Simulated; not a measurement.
# Preparing RbIO3 (R3m) as a host crystal

Aim: the runs on the perfect crystal RbIO3 (R3m) that a defect calculation needs first.

Calculated with an electronic-structure code; plane-wave PAW DFT, PBEsol; relaxation of the host's cell and atoms, in the first sound run; inputs show where later runs differ.

## 1. The starting structure

The structure is trigonal, space group R3m (No. 160). Conventional cell: a = 6.375 Å, b = 6.375 Å, c = 7.866 Å, α = 90.00°, β = 90.00°, γ = 120.00°. Rb has 12 O at 3.09 to 3.36 Å nearest. I has 3 O at 1.82 Å nearest. O has 2 I at 1.82 to 2.73 Å and 4 Rb at 3.09 to 3.36 Å nearest. Farther neighbours and most contacts between anions are not listed.

## 2. Host cell relaxation

Lattice and positions are set free, within the symmetry that the program keeps.

File cell/input.yaml:

```yaml
crystal:
  lattice:
    - [3.1877289, 1.8404362, 2.6221107]
    - [-3.1877289, 1.8404362, 2.6221107]
    - [0.0, -3.6808723, 2.6221107]
  atoms:
    - { symbol: Rb, position: [0.51564295, 0.51564295, 0.51564295] }
    - { symbol: I, position: [0.0010502, 0.0010502, 0.0010502] }
    - { symbol: O, position: [0.03653259, 0.60194167, 0.03653259] }
    - { symbol: O, position: [0.03653259, 0.03653259, 0.60194167] }
    - { symbol: O, position: [0.60194167, 0.03653259, 0.03653259] }
basis:
  ecutwfc: 420
  xc_grid: 2
hamiltonian:
  xc: pbesol
kpoints:
  mp_grid: { grid: [6, 6, 6] }
scf:
  occupations: { method: fixed }
  max_iter: 100
relax:
  f_tol: 0.005
  max_steps: 60
  cell: {}
output:
  forces: true
  stress: true
checkpoint:
  write: "../cell.run"
  compress: false
  write_wavefunctions: false
  write_every: 100000
```

Started as:

```bash
$ dft run input.yaml --threads 32 --pin off --max-ram 131891MiB --backend cpu --events-out ev --progress --plain --runs-dir out
```

Numbers of over 12 decimals in the logs are rounded to 6 here.

The program printed:

```text
[... repeated set-up lines and file paths are left out, and long positions are rounded to six places ...]
Engine: dft, aarch64-unknown-linux-gnu
Pseudopotentials: kind: paw
Pseudopotential: Rb, paw, valence charge 9, recommended cutoff 420 eV (normal), Rb.paw
Pseudopotential: I, paw, valence charge 17, recommended cutoff 420 eV (normal), I.paw
Pseudopotential: O, paw, valence charge 6, recommended cutoff 420 eV (normal), O.paw
Functional definition: PBEsol
  exchange = pbesol_x
  correlation = pbesol_c
Crystal: 5 atoms, lattice volume = 92.301 Å³
Basis set: ecut = 420 eV, 1803 PW (Γ), exchange–correlation on 64×64×64 points (8 copies of the dense FFT grid, shifted against one another)
Bands: 27, of which v1, the nominal top of the filled ones, is band 22 counted from 1 (21 counted from 0)
Symmetry: 6 space group operations
Space group: R3m (ITA 160), of the structure as read, at distance tolerance 4.5e-5 Å
k-points: 32 of 216 (time reversal used)
Non-local potential: Rb, projectors of the file, l = 0: 3, l = 1: 2, l = 2: 2
Non-local potential: I, projectors of the file, l = 0: 2, l = 1: 2, l = 2: 2, l = 3: 2
Non-local potential: O, projectors of the file, l = 0: 2, l = 1: 2, l = 2: 1
PAW form: soft (Blöchl's): semilocal exchange-correlation on the pseudo side does not see the compensation charge
PAW frozen core: Rb, regenerated for the run's functional, and the local potential with it (the file was generated under x = pbe(κ = 0.804, μ = 0.219515), c = pbe(β = 0.066725))
PAW frozen core: I, regenerated for the run's functional, and the local potential with it (the file was generated under x = pbe(κ = 0.804, μ = 0.219515), c = pbe(β = 0.066725))
PAW frozen core: O, regenerated for the run's functional, and the local potential with it (the file was generated under x = pbe(κ = 0.804, μ = 0.219515), c = pbe(β = 0.066725))
PAW one-centre angular grid: Rb, 110 points (default); XC on 64 Gauss nodes
PAW one-centre angular grid: I, 590 points (default); XC on 64 Gauss nodes
PAW one-centre angular grid: O, 110 points (default); XC on 64 Gauss nodes
Initial density: superposition of atomic densities (neutral atoms: chi_scale 0, normalization atom), corrected by the library's trained network
Initial wavefunctions: pseudopotential atomic-orbital guess
Functional: x = pbesol(κ = 0.804, μ = 0.123457), c = pbesol(β = 0.046)
SCF iter   1: F=—  HF=-12329.151849 eV  |Δ(HF+E_count)|=         —  Δρ=1.23e-2  dr2=1.17e-1  Hψ=4098
preconditioner: auto → Resta (q_TF=auto, 2.411 Å⁻¹)  ε∞=3.7  [insulator: Δε(μ)=2.715 eV  Ē_g=13.392 eV  n_scr=20 (ndim 8)  ℏωp=21.9 eV  f_vac=0.060  ε∞_Penn≈3.7]
SCF iter   2: F=—  HF=-12329.123058 eV  |Δ(HF+E_count)|=   2.88e-2  Δρ=3.16e-3  dr2=4.92e-3  Hψ=1713
[...]
SCF iter   6: F=-12329.122412 eV  HF=-12329.122412 eV  |Δ(HF+E_count)|=   6.23e-7  Δρ=8.95e-6  dr2=5.99e-8  Hψ=3652
SCF 1 converged in 6 iterations: F = -12329.122412 eV  dr2 = 5.99e-8
  greatest PAW one-centre occupation: 1.000 electrons in one spin orbital (limit 2), on the I atom at site 1 (counted from 0), in its partial waves of l = 2
relax step   1: F+E_penalty+E_count = -12329.12241164 eV  Δ(F+E_penalty+E_count) = +0.000e0 eV  max|allowed force component| = 6.405e-1 eV/Å  Δτ_max = 0.0000 Å  P = +0.920 GPa  Ω = 92.301 Å³  (6 SCF iters, dr2 threshold 1.00e-7 eV, accepted)
[... the SCF cycles and remarks between the steps are left out from here to the last step ...]
relax step   2: F+E_penalty+E_count = -12329.14226340 eV  Δ(F+E_penalty+E_count) = -1.985e-2 eV  max|allowed force component| = 3.724e-1 eV/Å  Δτ_max = 0.0264 Å  P = +0.658 GPa  Ω = 90.355 Å³  energy of the carried Pulay correction = +5.211e-3 eV  (6 SCF iters, dr2 threshold 5.00e-7 eV, accepted)
relax step   3: F+E_penalty+E_count = -12329.14415189 eV  Δ(F+E_penalty+E_count) = -1.888e-3 eV  max|allowed force component| = 1.233e-1 eV/Å  Δτ_max = 0.0139 Å  P = -0.150 GPa  Ω = 90.410 Å³  energy of the carried Pulay correction = +5.062e-3 eV  (5 SCF iters, dr2 threshold 5.00e-7 eV, accepted)
relax step   4: F+E_penalty+E_count = -12329.14493985 eV  Δ(F+E_penalty+E_count) = -7.880e-4 eV  max|allowed force component| = 2.914e-3 eV/Å  Δτ_max = 0.0109 Å  P = -0.019 GPa  Ω = 90.312 Å³  energy of the carried Pulay correction = +5.325e-3 eV  (5 SCF iters, dr2 threshold 5.00e-7 eV, accepted)
relax step   5: F+E_penalty+E_count = -12329.14007187 eV  Δ(F+E_penalty+E_count) = +4.868e-3 eV  max|allowed force component| = 2.410e-3 eV/Å  Δτ_max = 0.0000 Å  P = -0.111 GPa  Ω = 90.312 Å³  stress off target by 1.24e-1 GPa  SCF on the basis re-selected at this cell (its energy is not comparable with the rows above)  (6 SCF iters)
relax step   6: F+E_penalty+E_count = -12329.14096318 eV  Δ(F+E_penalty+E_count) = -8.913e-4 eV  max|allowed force component| = 4.394e-3 eV/Å  Δτ_max = 0.0018 Å  P = -0.008 GPa  Ω = 90.021 Å³  energy of the carried Pulay correction = +7.800e-4 eV  (5 SCF iters, dr2 threshold 3.87e-8 eV, accepted)
iter 1 solved again at ethr=4.24e-8 eV; its pass at ethr=3.10e-3 eV (dr2=1.86e-5 eV) is discarded
SCF iter   1: F=—  HF=-12329.140300 eV  |Δ(HF+E_count)|=         —  Δρ=2.36e-5  dr2=8.45e-8  Hψ=6733
[...]
SCF iter   2: F=—  HF=-12329.140172 eV  |Δ(HF+E_count)|=   1.29e-4  Δρ=1.14e-5  dr2=2.43e-8  Hψ=1376
SCF iter   3: F=—  HF=-12329.140172 eV  |Δ(HF+E_count)|=   3.77e-8  Δρ=3.65e-6  dr2=4.41e-9  Hψ=1123
SCF iter   4: F=—  HF=-12329.140172 eV  |Δ(HF+E_count)|=   3.00e-9  Δρ=6.16e-7  dr2=3.56e-10  Hψ=1310
SCF iter   5: F=—  HF=-12329.140172 eV  |Δ(HF+E_count)|=  2.02e-10  Δρ=2.30e-7  dr2=5.36e-11  Hψ=1328
SCF iter   6: F=-12329.140172 eV  HF=-12329.140172 eV  |Δ(HF+E_count)|=  1.64e-11  Δρ=8.51e-8  dr2=2.20e-12  Hψ=2944
SCF 7 converged in 6 iterations: F = -12329.140172 eV  dr2 = 2.20e-12
relax step   7: F+E_penalty+E_count = -12329.14017176 eV  Δ(F+E_penalty+E_count) = +7.914e-4 eV  max|allowed force component| = 4.362e-3 eV/Å  Δτ_max = 0.0000 Å  P = -0.016 GPa  Ω = 90.021 Å³  stress off target by 1.78e-2 GPa  SCF on the basis re-selected at this cell (its energy is not comparable with the rows above)  (6 SCF iters)
basis re-selected at this cell: Δ(F+E_penalty+E_count) = +7.914e-4 eV, ΔP = -0.007 GPa vs the last step (what re-selecting the basis moved, of the pressure what is left beyond the Pulay correction that the steps carried, after the strain that the cell walked [...]
SCF converged after 6 iterations
Free energy (F): -12329.140172 eV
Harris-Foulkes:  -12329.140172 eV  (|F-HF|=3.64e-12)
Internal energy: -12329.140172 eV  (E = F + TS)
E sigma→0 (E₀):  -12329.140172 eV
Fermi energy:    5.736293 eV
--- Per-component energies (eV) ---
  E_band       = -494.919545
  E_kinetic    = 907.691300
  E_local      = -3869.950126  (includes V_loc(G=0)·N_el)
  E_nonlocal   = 229.967197
  E_hartree    = 1670.784830
  E_xc         = -475.665440
  E_vxc        = -545.991881  (∫ρ·V_xc dr)
  E_paw        = -7760.584215  (= ΣΔE_a)
  E_vpaw       = -558.213237  (= ΣTr[D̂ρ^β])
  E_aug_tail   = 0.007486  (compensation charges beyond the density's cutoff)
  E_ewald      = -3032.032880
  E_core_change = 0.641677  (= ΣΔE_core)
  E_smearing   = -0.000000  (= −TS)
  E_closure    = 0.000000  (closes the sum)
  Σ components = -12329.140172   (vs F -12329.140172, Δ=0.00e0)
--- Forces (eV/Å), atoms counted from 1 ---
  atom   1  Rb    -0.00000000     0.00000000     0.00265218
  atom   2  I      0.00000000     0.00000000     0.00436239
  atom   3  O     -0.00112196     0.00064777    -0.00233798
  atom   4  O     -0.00000000    -0.00129553    -0.00233798
  atom   5  O      0.00112196     0.00064777    -0.00233798
  max |Σ_I F_I| component: 6.23e-7 eV/Å
--- Stress (GPa, compression-positive) ---
       -0.017823       0.000000       0.000000
        0.000000      -0.017823       0.000000
        0.000000       0.000000      -0.011152
  P = ⅓ Tr σ = -0.0156 GPa (-0.156 kbar)
--- Relaxed structure (5 steps of the walk, 5 accepted, 2 SCFs on fresh bases) ---
  F+E_penalty+E_count = -12329.14017176 eV   max|allowed force component| = 4.362e-3 eV/Å   (the final SCF, on the basis selected at the relaxed cell)
  cell:  # Å, volume = 90.0206 Å³
    - [3.154873, 1.821467, 2.610884]
    - [-3.154873, 1.821467, 2.610884]
    - [2.808056935151552e-18, -3.642933, 2.610884]
  atoms:
    - { symbol: Rb, position: [0.514354, 0.514354, 0.514354] }
    - { symbol: I, position: [0.002750, 0.002750, 0.002750] }
    - { symbol: O, position: [0.039219, 0.596157, 0.039219] }
    - { symbol: O, position: [0.039219, 0.039219, 0.596157] }
    - { symbol: O, position: [0.596157, 0.039219, 0.039219] }
```

Wall time 2.3 s (32 threads of Arm Neoverse V2, shared host); peak memory 0.28 GiB.

The steps of the relaxation:

```csv
step,energy less that of the first step (eV),largest force component (eV/Å),pressure (GPa),volume (Å³)
1,0.0000,0.6405,0.92,92.30
2,-0.0199,0.3724,0.66,90.35
3,-0.0217,0.1233,-0.15,90.41
4,-0.0225,0.0029,-0.02,90.31
5,-0.0177,0.0024,-0.11,90.31
6,-0.0186,0.0044,-0.01,90.02
7*,-0.0178,0.0044,-0.02,90.02
```

Relaxation steps marked * repeat the geometry before them on a plane-wave basis chosen anew for their cell, so energy and pressure can jump there. The log counts 2 steps on a newly chosen plane-wave basis, not all of them marked here; energy and pressure can jump at such steps.

The run keeps the 6 symmetry operations that it works with, so distortions that break them were not tested.

```csv
"conventional cell, symmetrised",before,after,change
a (Å),6.375,6.310,-1.0 %
b (Å),6.375,6.310,-1.0 %
c (Å),7.866,7.833,-0.4 %
volume (Å³/atom),18.46,18.00,-2.5 %
```

The atoms that moved most (Å, as changes of fractional coordinates times the final cell):

```csv
atom,dx,dy,dz,length
O5,-0.027,-0.015,-0.001,0.031
O3,0.027,-0.015,-0.001,0.031
O4,0.000,0.031,-0.001,0.031
I2,0.000,0.000,0.013,0.013
Rb1,0.000,0.000,-0.010,0.010
```

The relaxed structure:

```xyz
5
Lattice="3.1549 1.8215 2.6109 -3.1549 1.8215 2.6109 0.0000 -3.6429 2.6109" Properties=species:S:1:pos:R:3 pbc="T T T"
Rb    0.0000    0.0000    4.0287
I     0.0000    0.0000    0.0215
O    -1.7571    1.0144    1.7613
O     0.0000   -2.0289    1.7613
O     1.7571    1.0144    1.7613
```

This step gave:

* pressure: -0.01560 GPa

The relaxation ends with a largest force component of 0.0044 eV/Å and a pressure of -0.02 GPa.

## 3. Dielectric tensors of the host

The response to a uniform electric field gives the electronic dielectric tensor.

This step: plane-wave PAW DFPT, PBEsol; dielectric tensors, Born charges and zone-centre modes of the host.

File eps/input.yaml:

```yaml
crystal:
  lattice:
    - [3.1548727064, 1.8214666229, 2.610883741]
    - [-3.1548727064, 1.8214666229, 2.610883741]
    - [0.0, -3.642933196, 2.6108837757]
  atoms:
    - { symbol: Rb, position: [0.5143537964, 0.5143537964, 0.5143537964] }
    - { symbol: I, position: [0.0027504219, 0.0027504219, 0.0027504219] }
    - { symbol: O, position: [0.03921915, 0.5961574818, 0.03921915] }
    - { symbol: O, position: [0.03921915, 0.03921915, 0.5961574818] }
    - { symbol: O, position: [0.5961574818, 0.03921915, 0.03921915] }
basis:
  ecutwfc: 420
hamiltonian:
  xc: pbesol
kpoints:
  mp_grid: { grid: [6, 6, 6] }
scf:
  occupations: { method: fixed }
  max_iter: 100
phonons:
  method: dfpt
  dielectric: true
  rigid_motions: translations
```

The program printed:

```text
[...]
Crystal: 5 atoms, lattice volume = 90.021 Å³
Basis set: ecut = 420 eV, 1773 PW (Γ), exchange–correlation on 60×60×60 points (8 copies of the dense FFT grid, shifted against one another)
Bands: 27, of which v1, the nominal top of the filled ones, is band 22 counted from 1 (21 counted from 0)
Symmetry: 6 space group operations
k-points: 112 of 216 (irreducible under 1 space group operation, time reversal used)
[...]
SCF iter   1: F=—  HF=-12329.171290 eV  |Δ(HF+E_count)|=         —  Δρ=1.28e-2  dr2=1.25e-1  Hψ=14333
[...]
SCF iter   9: F=-12329.140172 eV  HF=-12329.140172 eV  |Δ(HF+E_count)|=  4.02e-10  Δρ=2.01e-7  dr2=2.98e-11  Hψ=24552
SCF 1 converged in 9 iterations: F = -12329.140172 eV  dr2 = 2.98e-11
[...]
NSCF: frozen V_eff on 6 k-points
DFPT response loops at Γ: preconditioner auto → none (the input reference at scf.mixing.eps_inf says where Resta's filter doesn't serve); β = 0.50; Broyden in place of MSR1
── the response to a field inside a basis, on 8×8×8 k-points: an SCF that follows is theirs, and a resumed run solves both again ──
Bands: 23, of which v1, the nominal top of the filled ones, is band 22 counted from 1 (21 counted from 0)
k-points: 60 of 512 (time reversal used)
[...]
Eigensolver: Dense (60 Hₖ)
SCF iter   1: F=—  HF=-12329.137656 eV  |Δ(HF+E_count)|=         —  Δρ=3.96e-4  dr2=2.64e-5
[...]
SCF iter   4: F=-12329.137659 eV  HF=-12329.137659 eV  |Δ(HF+E_count)|=   4.74e-7  Δρ=3.77e-6  dr2=1.76e-8
SCF 1 converged in 4 iterations: F = -12329.137659 eV  dr2 = 1.76e-8
[...]
WARN: field response: ε∞ stands inside a basis, on 8×8×8 points; [...]
SCF converged after 9 iterations
Free energy (F): -12329.140172 eV
[...]
Internal energy: -12329.140172 eV  (E = F + TS)
E sigma→0 (E₀):  -12329.140172 eV
Fermi energy:    5.736292 eV
[...]
--- Band table (eV; the first three rows and the last of 112) ---
[...]
--- Phonons (Γ-DFPT): 6 representative perturbations + reference, on 112 of 216 k-points (Σ response iterations 20) ---
  k mesh reduced under 1 symmetry operation, with k and −k counted as one. Each operation leaves every solved perturbation unchanged. A smaller set is not considered because the run solves the response to a homogeneous field
  ASR residual: 1.019e-4 → 0.000e0 eV/Å²; symmetrization residual: 8.158e-6 eV/Å²
  ASR residual per site (eV/Å²): 4.02e-5 1.02e-4 2.69e-5 2.86e-5 2.69e-5
  Γ frequencies (cm⁻¹): 0.00 0.00 0.00 78.42 80.48 80.48 128.37 166.16 166.16 278.76 278.76 317.78 670.82 670.82 705.95
  ε∞ (high-frequency dielectric tensor):
        4.112244     0.000000     0.000000
        0.000000     4.112244    -0.000000
        0.000000    -0.000000     3.511081
  ε⁰ (static dielectric tensor: ions relaxed, cell fixed):
        9.154041     0.000000    -0.000000
        0.000000     9.154041    -0.000000
       -0.000000    -0.000000     7.482277
  ε⁰ − ε∞ (ionic part):
        5.041796     0.000000    -0.000000
        0.000000     5.041796    -0.000000
       -0.000000    -0.000000     3.971196
  softest optical mode at Γ: 78.42 cm⁻¹; the repairs (sum rule, projections) moved no ω² at Γ by more than (1.62 cm⁻¹)²
  Born effective charges Z* (e; rows j = field, columns β = displacement):
    site 0:
         1.29529    0.00000    0.00000
         0.00000    1.29529   -0.00000
         0.00000   -0.00000    1.24688
    site 1:
         4.36725    0.00000    0.00000
         0.00000    4.36725   -0.00000
         0.00000   -0.00000    3.05782
    site 2:
        -2.33690    0.77836    1.07331
         0.77836   -1.43812   -0.61968
         0.47595   -0.27479   -1.43490
    site 3:
        -0.98873   -0.00000   -0.00000
        -0.00000   -2.78629    1.23935
        -0.00000    0.54958   -1.43490
    site 4:
        -2.33690   -0.77836   -1.07331
        -0.77836   -1.43812   -0.61968
        -0.47595   -0.27479   -1.43490
  Z* charge neutrality: 2.044e-3 e pre-enforcement
  solved inside a basis spanned on kpoints, on 8×8×8 k-points, its susceptibility summed on 10×10×10: ε∞ is read to err by 1.2e-2, Z* by 2.1e-2 e (field_mesh: kpoints solves on kpoints); Z* is corrected for what the basis lacks
  optical modes at Γ without the LO–TO term, one row a degenerate level:
      ω (cm⁻¹)  modes    IR ((D/Å)²/amu)
         78.42      1             0.6678
         80.48      2             1.6228
        128.37      1             0.0000
        166.16      2             0.7851
        278.76      2             3.3588
        317.78      1             4.5092
        670.82      2            46.5325
        705.95      1             7.1562
  optical modes at Γ + LO–TO along q̂ = [1.0000, 0.0000, 0.0000]:
      ω (cm⁻¹)  modes    IR ((D/Å)²/amu)
         78.42      1             0.6678
         80.48      1             0.8114
         97.23      1             0.3230
        128.37      1             0.0000
        166.16      1             0.3925
        171.26      1             0.2233
        278.76      1             1.6794
        292.12      1             1.0276
[...]
optical modes at Γ + LO–TO along q̂ = [0.0000, 1.0000, 0.0000]:
      ω (cm⁻¹)  modes    IR ((D/Å)²/amu)
[...]
317.78      1             4.5092
        670.82      1            23.2663
        705.95      1             7.1562
        767.03      1            24.5757
  optical modes at Γ + LO–TO along q̂ = [0.0000, 0.0000, 1.0000]:
      ω (cm⁻¹)  modes    IR ((D/Å)²/amu)
         80.48      2             1.6228
         96.43      1             0.3236
        128.37      1             0.0000
        166.16      2             0.7851
        278.76      2             3.3588
        358.89      1             3.7065
        670.82      2            46.5325
        742.04      1             8.3031
```

Elapsed: 15 s, on 32 threads; peak memory 1.4 GiB; 5.7 min of CPU time.

Electronic dielectric tensor:

```
4.11 0.00 0.00
0.00 4.11 0.00
0.00 0.00 3.51
```

Static dielectric tensor:

```
9.15 0.00 0.00
0.00 9.15 0.00
0.00 0.00 7.48
```

The principal values of the electronic dielectric tensor are 3.51, 4.11 and 4.11. The principal values of the static dielectric tensor are 7.48, 9.15 and 9.15.

(Part 1 of 3 ends here.)

[Logs are printed without paths, hosts, clocks, repeated set-up lines and the standing remarks that a program may print on its own settings, such as how far it seeks lower states.]

[Hosts, paths, dates, database ids (printed as entryN), source tags and the programs' standing remarks are cut or masked in the printed files.]

[Runs of the host that timed out are not shown.]

[For some hosts the program warned that the k-mesh of the response run may be too coarse for force constants and the static dielectric constant; such warnings are not always shown.]
